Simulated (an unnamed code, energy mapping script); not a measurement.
**EuO: energy mapping under LDA+U (4.8 eV)**

How strongly do the moments of EuO couple under LDA+U (4.8 eV)? The plan is to run several orders and fit a Heisenberg model.

Calculated with the unnamed code; LDA with U = 4.8 eV on Eu f, ortho-atomic projectors, cold occupations, cutoff 350 eV, D4 dispersion; plane waves, U on orthogonalised atomic orbitals unless named otherwise, collinear spin, no spin–orbit coupling.

**1. The structure**

The structure is cubic, space group Fm-3m (No. 225). Conventional cell: a = 5.144 Å, b = 5.144 Å, c = 5.144 Å, α = 90.00°, β = 90.00°, γ = 90.00°. Nearest to Eu lie 6 O at 2.57 Å. O has 6 Eu at 2.57 Å nearest. Farther neighbours and most contacts between anions are not listed.

The U corrects the self-interaction that lets semilocal functionals spread d and f electrons too far. Its value here is typed, not computed. Settings are also changed on purpose: cold occupations, cutoff 350 eV, D4 dispersion.

**2. Seed run in the crystal's own cell**

A corrected shell can settle in several orbital fillings. One parallel run, with an occupation width a fifth wider than the orders use, therefore is to supply the occupation matrices. All orders start from them.

input.yaml

```yaml
crystal:
  lattice:
    - [0.0, 2.57195, 2.57195]
    - [2.57195, 0.0, 2.57195]
    - [2.57195, 2.57195, 0.0]
  atoms:
    - { symbol: Eu, position: [0.0, 0.0, 0.0], spin: 7.0 }
    - { symbol: O, position: [0.5, 0.5, 0.5] }
magnetization:
  spin_polarized: true
kpoints:
  mp_grid: { grid: [9, 9, 9] }
hamiltonian:
  xc: lda
  hubbard:
    sites: [{ species: Eu, l: f, u_eff: 4.8 }]
    projectors: ortho-atomic
  dispersion: d4
scf:
  occupations: { method: cold, width: 0.06 }
output:
  eigenvalues: true
basis:
  ecutwfc: 350.0
```

On the command line:

```sh
$ dft run input.yaml --threads 4 --pin off --max-ram 8192MiB --backend cpu --events-out ev --progress --plain --runs-dir out
```

Numbers of over 12 decimals in the logs are rounded to 6 here.

Log:

```text
Warning: basis.ecutwfc = 350 eV is below the records' recommended 420 eV, and the density's cutoff is lower with it unless basis.ecutrho_ratio is high enough to keep the records' density cutoff: compare with a run at a higher cutoff
Warning: the engine holds no damping parameters fitted to this dispersion correction and functional, so the run takes those fitted to pbe (hamiltonian.dispersion, under Limitations)
Engine: dft, aarch64-unknown-linux-gnu
Pseudopotentials: kind: paw
Pseudopotential: Eu, paw, valence charge 17, recommended cutoff 420 eV (normal), Eu.paw
Pseudopotential: O, paw, valence charge 6, recommended cutoff 420 eV (normal), O.paw
Functional definition: SPW92
  exchange = slater_x
  correlation = pw_c
Crystal: 2 atoms, lattice volume = 34.027 Å³
Basis set: ecut = 350 eV, 531 PW (Γ)
Bands: 22, of which v1, the nominal top of the filled ones, is band 12 counted from 1 (11 counted from 0)
Symmetry: 48 space group operations
Space group: Fm-3m (ITA 225), of the structure as read, at distance tolerance 3.2e-5 Å
Magnetic group: BNS 225.116 (UNI 1618), of the structure as read, at distance tolerance 3.2e-5 Å
k-points: 35 of 729
Non-local potential: Eu, projectors of the file, l = 0: 3, l = 1: 2, l = 2: 2, l = 3: 3
Non-local potential: O, projectors of the file, l = 0: 2, l = 1: 2, l = 2: 1
PAW form: soft (Blöchl's): semilocal exchange-correlation on the pseudo side does not see the compensation charge
PAW frozen core: Eu, regenerated for the run's functional, and the local potential with it (the file was generated under x = pbe(κ = 0.804, μ = 0.219515), c = pbe(β = 0.066725))
PAW frozen core: O, regenerated for the run's functional, and the local potential with it (the file was generated under x = pbe(κ = 0.804, μ = 0.219515), c = pbe(β = 0.066725))
PAW one-centre angular grid: Eu, 590 points (default); XC on 64 Gauss nodes
PAW one-centre angular grid: O, 110 points (default); XC on 64 Gauss nodes
Initial density: superposition of atomic densities (chi_scale 0.1, normalization cell)
Initial wavefunctions: pseudopotential atomic-orbital guess
Functional: x = slater, c = lda
SCF iter   1: F=—  HF=-9123.920715 eV  |F-HF|=—  |Δ(HF+E_count)|=         —  Δρ=7.14e-2 (↑7.14e-2 ↓6.67e-2)  dr2=5.25e0  dr2_m=4.19e-1  M=6.951 μB ∫|m|=7.015 μB  β_m=0.30  ethr=3.10e-3  ⟨swp⟩=5.5  Hψ=6612  notcnv=0  defer=19
preconditioner: auto → none  [insulator: Δε(μ)=0.181 eV  Ē_g=16.193 eV  σ=0.060 eV  W_gap=1.06  n_scr=14 (ndim 8)  ℏωp=29.2 eV  f_vac=0.000  D(μ)=-0.02/eV (n_scr^D=0)  ε∞_Penn≈4.2]
SCF iter   2: F=—  HF=-9123.195420 eV  |F-HF|=—  |Δ(HF+E_count)|=   7.25e-1  Δρ=4.02e-2 (↑4.02e-2 ↓3.13e-2)  dr2=4.76e-1  dr2_m=1.99e-1  M=6.949 μB ∫|m|=7.088 μB  β_m=0.31  ethr=3.10e-3  ⟨swp⟩=2.6  Hψ=3625  notcnv=0
[...]
SCF iter   3: F=—  HF=-9124.119392 eV  |F-HF|=—  |Δ(HF+E_count)|=   5.35e-4  S|Δr|=    0.00e0  Δρ=7.68e-4 (↑7.68e-4 ↓2.13e-4)  dr2=2.16e-4  dr2_m=4.29e-5  M=7.000 μB ∫|m|=7.182 μB  β_m=0.27  ethr=9.24e-7  ⟨swp⟩=2.2  Hψ=2916  notcnv=0
SCF iter   4: F=—  HF=-9124.119342 eV  |F-HF|=—  |Δ(HF+E_count)|=   5.08e-5  S|Δr|=    0.00e0  Δρ=1.28e-4 (↑1.28e-4 ↓5.92e-5)  dr2=1.58e-6  dr2_m=2.08e-6  M=7.000 μB ∫|m|=7.182 μB  β_m=0.31  ethr=9.24e-7  ⟨swp⟩=2.0  Hψ=1990  notcnv=0
SCF iter   5: F=—  HF=-9124.119343 eV  |F-HF|=—  |Δ(HF+E_count)|=   1.23e-6  S|Δr|=    0.00e0  Δρ=9.55e-5 (↑9.55e-5 ↓4.99e-5)  dr2=1.10e-6  dr2_m=1.22e-6  M=7.000 μB ∫|m|=7.182 μB  β_m=0.52  ethr=6.87e-9  ⟨swp⟩=2.1  Hψ=1946  notcnv=0
SCF iter   6: F=-9124.119344 eV  HF=-9124.119344 eV  |F-HF|=8.99e-9  |Δ(HF+E_count)|=   1.23e-6  S|Δr|=    0.00e0  Δρ=9.36e-6 (↑9.36e-6 ↓8.52e-6)  dr2=1.82e-8  dr2_m=1.98e-8  M=7.000 μB ∫|m|=7.182 μB  ethr=4.35e-10  ⟨swp⟩=3.2  Hψ=6292  notcnv=0
SCF 1 converged in 6 iterations: F = -9124.119344 eV  dr2 = 1.82e-8
[...]
this state was not tested for a lower state beside it, because cold or Methfessel-Paxton smearing, or corrected tetrahedra, fill the levels in a way that the test cannot read (fill_not_monotonic; see scf.lower_state_search)
SCF converged after 14 iterations (8 of them in the search for the orbital order of the open f shells)
Magnetization: 7.0000 μB (15.0000 up, 8.0000 down)
Absolute magnetization: 7.1825 μB (∫|ρ↑−ρ↓|, with the PAW one-centre terms)
Spin contamination: 0.0132 ħ² per cell (⟨S²⟩ above its minimum at these occupations)
Per-site moments (μB) at R_I (Å): [(6.732099, 1.060929), (-0.075808, 1.060929)]
Free energy (F): -9124.119344 eV
Harris-Foulkes:  -9124.119344 eV  (|F-HF|=8.99e-9)
Internal energy: -9124.119846 eV  (E = F + TS)
E sigma→0 (E₀):  -9124.119511 eV
Entropy (-TS):   0.000502 eV (0.251 meV/atom)
Fermi energy:    12.641042 eV
--- Per-component energies (eV) ---
  E_band       = 49.012260
  E_kinetic    = 526.957278
  E_local      = -1971.357384  (includes V_loc(G=0)·N_el)
  E_nonlocal   = 532.990587
  E_hartree    = 769.913174
  E_xc         = -249.271540
  E_vxc        = -297.158981  (∫ρ·V_xc dr)
  E_hubbard    = 0.276335  (on-site DFT+U / exact-exchange correction)
  E_vhub       = -16.068999  (the Hubbard potential's part of the band-sum identity)
  E_paw        = -6337.600438  (= ΣΔE_a)
  E_vpaw       = -266.172688  (= ΣTr[D̂ρ^β])
  E_aug_tail   = 0.003408  (compensation charges beyond the density's cutoff)
  E_ewald      = -2396.794917
  E_disp       = -0.468159  (pairwise vdW)
  E_core_change = 1.231810  (= ΣΔE_core)
  E_smearing   = 0.000502  (= −TS)
  E_closure    = 0.000000  (closes the sum)
  Σ components = -9124.119344   (vs F -9124.119344, Δ=0.00e0)
--- Band table (eV; the first three rows and the last of 70) ---
  k-point 0 ↑: bands = [... 8 lower, 11.6575, 12.1025, 12.1025, 12.1025, 12.7139, 12.7139, 12.7139, 13.4019, ... 6 higher]
  k-point 1 ↑: bands = [... 8 lower, 11.6678, 12.0578, 12.0578, 12.1036, 12.5193, 12.5868, 12.5868, 14.0593, ... 6 higher]
  k-point 2 ↑: bands = [... 8 lower, 11.7037, 11.9644, 11.9644, 12.1065, 12.2859, 12.3496, 12.3496, 15.4104, ... 6 higher]
  k-point 34 ↓: bands = [... 8 lower, 15.5787, 16.6460, 19.0695, 20.8030, 20.8228, 20.9751, 21.2720, 21.3014, ... 6 higher]
Occupation matrices written to <dir>
```

Run time: 3 s. Hardware: 4 threads of Arm Neoverse V1, shared host; peak memory 0.37 GiB.

The run finished with changed settings (occ = "cold", ecut = 350 and disp = "d4"); it serves as a test.

**3. Parallel start in cell A (4 atoms)**

Each cell gets its own parallel run on the same mesh, so that most of the mesh error cancels in the differences.

input.yaml

```yaml
crystal:
  lattice:
    - [0.0, -2.57195, -2.57195]
    - [-2.57195, 0.0, -2.57195]
    - [2.57195, 2.57195, -5.1439]
  atoms:
    - { symbol: Eu, position: [0.5, 0.5, 0.5], spin: 7.0 }
    - { symbol: Eu, position: [0.0, 0.0, 0.0], spin: 7.0 }
    - { symbol: O, position: [0.75, 0.75, 0.75] }
    - { symbol: O, position: [0.25, 0.25, 0.25] }
magnetization:
  spin_polarized: true
kpoints:
  mp_grid: { grid: [8, 8, 8] }
hamiltonian:
  xc: lda
  hubbard:
    sites:
      - { species: Eu, l: f, u_eff: 4.8 }
      - { site: 0, l: f, u_eff: 4.8, starting_ns: [{ spin: up, occupation_matrix: eu1_major }, { spin: down, occupation_matrix: eu1_minor }] }
      - { site: 1, l: f, u_eff: 4.8, starting_ns: [{ spin: up, occupation_matrix: eu1_major }, { spin: down, occupation_matrix: eu1_minor }] }
    projectors: ortho-atomic
    occupation_matrices:
      eu1_major:
        matrix:
          - [0.983, 0.0, 0.0, 0.0, 0.0, 0.0, 0.0]
          - [0.0, 0.988, 0.0, 0.0, 0.0, 0.004, 0.0]
          - [0.0, 0.0, 0.988, 0.0, 0.0, 0.0, -0.004]
          - [0.0, 0.0, 0.0, 0.991, 0.0, 0.0, 0.0]
          - [0.0, 0.0, 0.0, 0.0, 0.983, 0.0, 0.0]
          - [0.0, 0.004, 0.0, 0.0, 0.0, 0.986, 0.0]
          - [0.0, 0.0, -0.004, 0.0, 0.0, 0.0, 0.986]
      eu1_minor:
        matrix:
          - [0.005, 0.0, 0.0, 0.0, 0.0, 0.0, 0.0]
          - [0.0, 0.003, 0.0, 0.0, 0.0, -0.002, 0.0]
          - [0.0, 0.0, 0.003, 0.0, 0.0, 0.0, 0.002]
          - [0.0, 0.0, 0.0, 0.002, 0.0, 0.0, 0.0]
          - [0.0, 0.0, 0.0, 0.0, 0.001, 0.0, 0.0]
          - [0.0, -0.002, 0.0, 0.0, 0.0, 0.004, 0.0]
          - [0.0, 0.0, 0.002, 0.0, 0.0, 0.0, 0.004]
  dispersion: d4
scf:
  occupations: { method: cold, width: 0.05 }
output:
  eigenvalues: true
basis:
  ecutwfc: 350.0
```

Log:

```text
[...]
Warning: crystal.symmetry: narrowed to the stabiliser of the occupation matrices — unitary ops 24 → 8; lowered by the specified shells (site 0, l: f), (site 1, l: f); largest admitted image defect 1.3e-15, smallest excluded 5.6e-4 — at a rounding scale rather than a splitting's, so precision (not physics) most likely lowered the group: (i) a fixed point transcribed at too few decimals — re-emit the block at full precision (to 7 decimals or more, rounded to nearest) from a symmetrised source (a converged report's `n_mat` / `n_mat_spinor`) (of a frozen-density pass: in the run whose state it reads); [rest of the remark cut]
[...]
Crystal: 4 atoms, lattice volume = 68.053 Å³
Basis set: ecut = 350 eV, 1033 PW (Γ)
Bands: 36, of which v1, the nominal top of the filled ones, is band 23 counted from 1 (22 counted from 0)
Symmetry: 8 space group operations
k-points: 150 of 512
[...]
Starting moments: Σ|m| = 14 μB on 2 of 4 sites
[...]
SCF iter   1: F=—  HF=-18246.879961 eV  |F-HF|=—  |Δ(HF+E_count)|=         —  Δρ=3.53e-1 (↑3.53e-1 ↓2.72e-1)  dr2=1.27e1  dr2_m=5.90e1  M=14.000 μB ∫|m|=14.379 μB  β_m=1.00  ethr=3.10e-3  ⟨swp⟩=5.2  Hψ=38514  notcnv=0  defer=13
[...]
spin=Collinear: Resta preconditioning applied to the charge; magnetization (m = ρ↑ − ρ↓) channel mixes plain (no charge-response kernel on spin).
SCF iter   2: F=—  HF=-18231.423312 eV  |F-HF|=—  |Δ(HF+E_count)|=    1.55e1  S|Δr|=    0.00e0  Δρ=6.02e-2 (↑6.02e-2 ↓3.03e-2)  dr2=2.49e0  dr2_m=8.92e-1  M=14.000 μB ∫|m|=14.356 μB  β_m=1.00  ethr=3.10e-3  ⟨swp⟩=3.0  Hψ=28988  notcnv=0  defer=587
[...]
SCF iter  11: F=—  HF=-18248.208945 eV  |F-HF|=—  |Δ(HF+E_count)|=   2.93e-2  S|Δr|=    0.00e0  Δρ=2.10e-3 (↑1.96e-3 ↓2.10e-3)  dr2=1.44e-5  dr2_m=2.57e-3  M=14.000 μB ∫|m|=14.358 μB  β_m=0.30  ethr=1.89e-9  ⟨swp⟩=3.5  Hψ=25721  notcnv=0  defer=635
[...]
spin-set hold released at iteration 11 (site moments contracting): the magnetisation degrees of freedom join the quasi-Newton model from the next iteration; the mixer history was flushed
SCF iter  12: F=—  HF=-18248.223616 eV  |F-HF|=—  |Δ(HF+E_count)|=   1.47e-2  S|Δr|=    0.00e0  Δρ=1.64e-3 (↑1.54e-3 ↓1.64e-3)  dr2=8.33e-6  dr2_m=1.58e-3  M=14.000 μB ∫|m|=14.358 μB  β_m=0.65  ethr=1.89e-9  ⟨swp⟩=3.5  Hψ=26272  notcnv=0  defer=635
[...]
SCF iter  18: F=-18248.238712 eV  HF=-18248.238712 eV  |F-HF|=6.55e-11  |Δ(HF+E_count)|=   3.54e-9  S|Δr|=    0.00e0  Δρ=1.10e-6 (↑1.10e-6 ↓6.26e-7)  dr2=1.74e-10  dr2_m=4.62e-10  M=14.000 μB ∫|m|=14.361 μB  ethr=2.48e-11  ⟨swp⟩=1.6  Hψ=29509  notcnv=0
SCF 1 converged in 18 iterations: F = -18248.238712 eV  dr2 = 1.74e-10
[...]
SCF converged after 18 iterations
an eigenvalue changed by more than its tolerance at an iteration that met the thresholds in force, so the SCF went on 1 time: the last check found none over its tolerance
Magnetization: 14.0000 μB (30.0000 up, 16.0000 down)
Absolute magnetization: 14.3608 μB (∫|ρ↑−ρ↓|, with the PAW one-centre terms)
[...]
Per-site moments (μB) at R_I (Å): [(6.733125, 1.060929), (6.733125, 1.060929), (-0.074811, 1.060929), (-0.074811, 1.060929)]
Free energy (F): -18248.238712 eV
[...]
Internal energy: -18248.239141 eV  (E = F + TS)
E sigma→0 (E₀):  -18248.238855 eV
Entropy (-TS):   0.000429 eV (0.107 meV/atom)
Fermi energy:    12.678388 eV
Step filling:    the computed levels leave a gap of 0.0431 eV = 0.9 smearing widths at the electron count; against every level under it full and every level over it empty, smearing changes F+E_penalty+E_count by +0.131 meV and its σ→0 estimate by -0.012 meV
[...]
--- Specified on-site occupations, and those of the state reported ---
  electrons in the specified blocks: 13.8540 specified, 13.8557 found
  site 1 (l=f) ↑: largest change of an orbital's occupation 0.0011; electrons 6.9050 specified, 6.9066 found; spectral distance 0.0018
[...]
site 1 (l=f) ↓: largest change of an orbital's occupation 0.0009; electrons 0.0220 specified, 0.0212 found; spectral distance 0.0012
[...]
--- Band table (eV; the first three rows and the last of 300) ---
  k-point 0 ↑: bands = [... 19 lower, 11.8365, 12.0887, 12.0887, 12.1079, 12.1145, 12.1158, 12.1158, 12.1242, ... 9 higher]
  k-point 1 ↑: bands = [... 19 lower, 11.8447, 12.1006, 12.1006, 12.1009, 12.1009, 12.1121, 12.1149, 12.1238, ... 9 higher]
  k-point 2 ↑: bands = [... 19 lower, 11.8685, 12.0605, 12.0605, 12.1160, 12.1228, 12.1295, 12.1387, 12.1387, ... 9 higher]
  k-point 149 ↓: bands = [... 19 lower, 17.7899, 19.5414, 19.5414, 19.9309, 19.9309, 20.7096, 20.7096, 20.8764, ... 9 higher]
Occupation matrices written to <dir>
```

Elapsed: 19 s, on 4 threads; peak memory 0.72 GiB.

The run ends ferromagnetic.

**4. Run 2 (compensated +−; cell A, 4 atoms)**

This order reverses 6 of the 12 neighbours at 3.64 Å, 6 of the 6 neighbours at 5.14 Å and 12 of the 24 neighbours at 6.30 Å, counted for an average magnetic atom.

Changes to input.yaml since step 3:

```diff
@@ -7,3 +7,3 @@
     - { symbol: Eu, position: [0.5, 0.5, 0.5], spin: 7.0 }
-    - { symbol: Eu, position: [0.0, 0.0, 0.0], spin: 7.0 }
+    - { symbol: Eu, position: [0.0, 0.0, 0.0], spin: -7.0 }
     - { symbol: O, position: [0.75, 0.75, 0.75] }
@@ -20,3 +20,3 @@
       - { site: 0, l: f, u_eff: 4.8, starting_ns: [{ spin: up, occupation_matrix: eu1_major }, { spin: down, occupation_matrix: eu1_minor }] }
-      - { site: 1, l: f, u_eff: 4.8, starting_ns: [{ spin: up, occupation_matrix: eu1_major }, { spin: down, occupation_matrix: eu1_minor }] }
+      - { site: 1, l: f, u_eff: 4.8, starting_ns: [{ spin: up, occupation_matrix: eu1_minor }, { spin: down, occupation_matrix: eu1_major }] }
     projectors: ortho-atomic
```

Log:

```text
[...]
Crystal: 4 atoms, lattice volume = 68.053 Å³
Basis set: ecut = 350 eV, 1033 PW (Γ)
Bands: 36, of which v1, the nominal top of the filled ones, is band 23 counted from 1 (22 counted from 0)
Symmetry: 4 space group operations
k-points: 150 of 512
[...]
Starting moments: Σ|m| = 14 μB on 2 of 4 sites
[...]
SCF iter   1: F=—  HF=-18247.203007 eV  |F-HF|=—  |Δ(HF+E_count)|=         —  Δρ=3.16e-1 (↑3.16e-1 ↓3.16e-1)  dr2=1.28e1  dr2_m=5.93e1  M=0.000 μB ∫|m|=14.176 μB  β_m=1.00  ethr=3.10e-3  ⟨swp⟩=5.0  Hψ=17674  notcnv=0  defer=46
[...]
SCF iter  18: F=-18248.190423 eV  HF=-18248.190423 eV  |F-HF|=3.64e-12  |Δ(HF+E_count)|=  5.86e-10  S|Δr|=   3.71e-9  Δρ=3.49e-7 (↑3.49e-7 ↓3.49e-7)  dr2=1.15e-10  dr2_m=3.56e-11  M=0.000 μB ∫|m|=13.995 μB  ethr=7.37e-12  ⟨swp⟩=2.0  Hψ=13901  notcnv=0
SCF 1 converged in 18 iterations: F = -18248.190423 eV  dr2 = 1.15e-10
[...]
SCF converged after 18 iterations
[...]
Magnetization: 0.0000 μB (23.0000 up, 23.0000 down)
Absolute magnetization: 13.9953 μB (∫|ρ↑−ρ↓|, with the PAW one-centre terms)
[...]
Per-site moments (μB) at R_I (Å): [(6.720247, 1.060929), (-6.720247, 1.060929), (-1.9107535836244426e-16, 1.060929), (1.6792534083747416e-16, 1.060929)]
Free energy (F): -18248.190423 eV
F+E_penalty+E_count: -18248.190424 eV  (lagrangian_ev)
[...]
Internal energy: -18248.190423 eV  (E = F + TS)
E sigma→0 (E₀):  -18248.190423 eV
Fermi energy:    12.687415 eV
[...]
--- Specified on-site occupations, and those of the state reported ---
  electrons in the specified blocks: 13.8540 specified, 13.8809 found
[...]
--- Band table (eV; the first three rows and the last of 300) ---
  k-point 0 ↑: bands = [... 19 lower, 12.1973, 12.4231, 12.4852, 12.4852, 13.7196, 15.7173, 15.8132, 15.8132, ... 9 higher]
  k-point 1 ↑: bands = [... 19 lower, 12.1973, 12.3982, 12.4689, 12.4689, 13.9330, 15.6650, 15.8913, 15.8913, ... 9 higher]
  k-point 2 ↑: bands = [... 19 lower, 12.1973, 12.3586, 12.4307, 12.4307, 14.4876, 15.5496, 16.1124, 16.1124, ... 9 higher]
  k-point 149 ↓: bands = [... 19 lower, 12.0748, 12.0943, 12.2121, 12.3388, 14.3863, 15.1945, 17.2948, 17.7655, ... 9 higher]
Occupation matrices written to <dir>
```

Elapsed: 9.3 s, on 4 threads; peak memory 0.71 GiB.

The run ends antiferromagnetic, 24.22 meV a magnetic atom above the parallel order of its cell.

**5. Parallel start in cell B (4 atoms)**

The parallel order again, as the reference for this cell.

This run holds the same structure in another cell (c 6.300 → 5.144 Å, α 73.2 → 90.0°, β 73.2 → 90.0°, γ 60.0 → 90.0°).

Changes to input.yaml since step 4:

```diff
@@ -3,9 +3,9 @@
     - [0.0, -2.57195, -2.57195]
-    - [-2.57195, 0.0, -2.57195]
-    - [2.57195, 2.57195, -5.1439]
+    - [0.0, 2.57195, -2.57195]
+    - [5.1439, 0.0, 0.0]
   atoms:
     - { symbol: Eu, position: [0.5, 0.5, 0.5], spin: 7.0 }
-    - { symbol: Eu, position: [0.0, 0.0, 0.0], spin: -7.0 }
-    - { symbol: O, position: [0.75, 0.75, 0.75] }
-    - { symbol: O, position: [0.25, 0.25, 0.25] }
+    - { symbol: Eu, position: [0.0, 0.0, 0.0], spin: 7.0 }
+    - { symbol: O, position: [0.5, 0.5, 0.0] }
+    - { symbol: O, position: [0.0, 0.0, 0.5] }
 magnetization:
@@ -13,3 +13,3 @@
 kpoints:
-  mp_grid: { grid: [8, 8, 8] }
+  mp_grid: { grid: [7, 7, 5] }
 hamiltonian:
@@ -20,3 +20,3 @@
       - { site: 0, l: f, u_eff: 4.8, starting_ns: [{ spin: up, occupation_matrix: eu1_major }, { spin: down, occupation_matrix: eu1_minor }] }
-      - { site: 1, l: f, u_eff: 4.8, starting_ns: [{ spin: up, occupation_matrix: eu1_minor }, { spin: down, occupation_matrix: eu1_major }] }
+      - { site: 1, l: f, u_eff: 4.8, starting_ns: [{ spin: up, occupation_matrix: eu1_major }, { spin: down, occupation_matrix: eu1_minor }] }
     projectors: ortho-atomic
```

Log:

```text
[...]
Crystal: 4 atoms, lattice volume = 68.053 Å³
Basis set: ecut = 350 eV, 1023 PW (Γ)
Bands: 36, of which v1, the nominal top of the filled ones, is band 23 counted from 1 (22 counted from 0)
Symmetry: 16 space group operations
k-points: 48 of 245
[...]
Starting moments: Σ|m| = 14 μB on 2 of 4 sites
[...]
k-point 1 ↑: bands = [... 19 lower, 11.9701, 11.9701, 11.9704, 12.0722, 12.0722, 12.0820, 12.4691, 12.5182, ... 9 higher]
  k-point 2 ↑: bands = [... 19 lower, 11.9666, 11.9666, 12.0032, 12.0032, 12.0150, 12.0508, 12.2201, 12.5227, ... 9 higher]
  k-point 47 ↓: bands = [... 19 lower, 17.0828, 19.0400, 19.1408, 20.5994, 20.7256, 20.8075, 20.8226, 20.9599, ... 9 higher]
Occupation matrices written to <dir>
[key lines of the parts left out:]
SCF converged after 15 iterations
Magnetization: 14.0000 μB (30.0000 up, 16.0000 down)
Free energy (F): -18248.236680 eV
Fermi energy:    12.665798 eV
```

Run time: 5.5 s. Hardware: 4 threads; peak memory 0.45 GiB.

The run ends ferromagnetic. For each magnetic atom its energy differs from the parallel run of the first cell by 1.05 meV, an error that one common reference would have brought in.

[end of part 1 of 3]

[Logs and program files are shortened in this print: banners, set-up blocks, solver, clock and traceback lines can be left out without a mark of their own.]

[Logs are printed without paths, hosts, clocks, repeated set-up lines and the standing remarks that a program may print on its own settings, such as how far it seeks lower states.]

[Hosts, paths, dates, database ids (printed as entryN), source tags and the programs' standing remarks are cut or masked in the printed files.]

[Where a cell is said to come from a database of computed structures, the database is the Materials Project.]
